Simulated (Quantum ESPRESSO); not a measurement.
### Optical response of TlCl

Symmetry: Pm-3m, No. 221, cubic system. Conventional cell: a = 3.834 Å, b = 3.834 Å, c = 3.834 Å, α = 90.00°, β = 90.00°, γ = 90.00°. Nearest to Tl lie 8 Cl at 3.32 Å. Nearest to Cl lie 8 Tl at 3.32 Å. Farther neighbours and most contacts between anions are not listed.

```xyz
2
Lattice="3.8340 0.0000 0.0000 0.0000 3.8340 0.0000 0.0000 0.0000 3.8340" Properties=species:S:1:pos:R:3 pbc="T T T"
Tl    0.0000    0.0000    0.0000
Cl    1.9170    1.9170    1.9170
```

```
method                                                                                                             : DFT, PBE, plane waves with norm-conserving potentials (PseudoDojo), scalar-relativistic, independent-particle optical response without local fields and without the non-local commutator (and 2 further levels or steps)
program                                                                                                            : Quantum ESPRESSO 7.5
settings of one run                                                                                                : response mesh 9×9×9, line width 0.2 eV, cutoff 70 Ry
cost                                                                                                               : 4 runs, 4.2 min in all on 4 MPI ranks of Arm Neoverse V2, shared host (the runs of this entry)
notes                                                                                                              : The database entry behind the starting cell differs from later determinations by our own check (0.1 to 0.3 % short, probably kX units). Excitons and phonon-assisted transitions are missing, and so are local fields; PBE gaps are as a rule too small, which pulls the onset down and ε∞ up, while the missing spin-orbit coupling works the other way with such heavy atoms. epsilon.x leaves out the commutator of the non-local potential, so its intensities are off, as a rule too high.
electronic dielectric constant ε∞, mean over x, y and z (by symmetry where fewer were run) (independent particles) : 4.97
main peak of Im epsilon, first axis                                                                                : 5.07 eV
```

At this level (PBE, independent particles) TlCl has ε∞ = 4.97 and n = 2.25 at 1550 nm, and Im ε peaks at 5.1 eV. Distinct maxima of Im ε, read by a parabola through the highest points, lie at 4.44 eV (5.6), 5.07 eV (10), 5.34 eV (10) and 5.96 eV (6.0).

[Machine, clock, banner and «Message from routine» lines are left out of the logs.]

[Logs are printed without paths, hosts, clocks, repeated set-up lines and the standing remarks that a program may print on its own settings, such as how far it seeks lower states.]

[Hosts, paths, dates, database ids (printed as entryN), source tags and the programs' standing remarks are cut or masked in the printed files.]
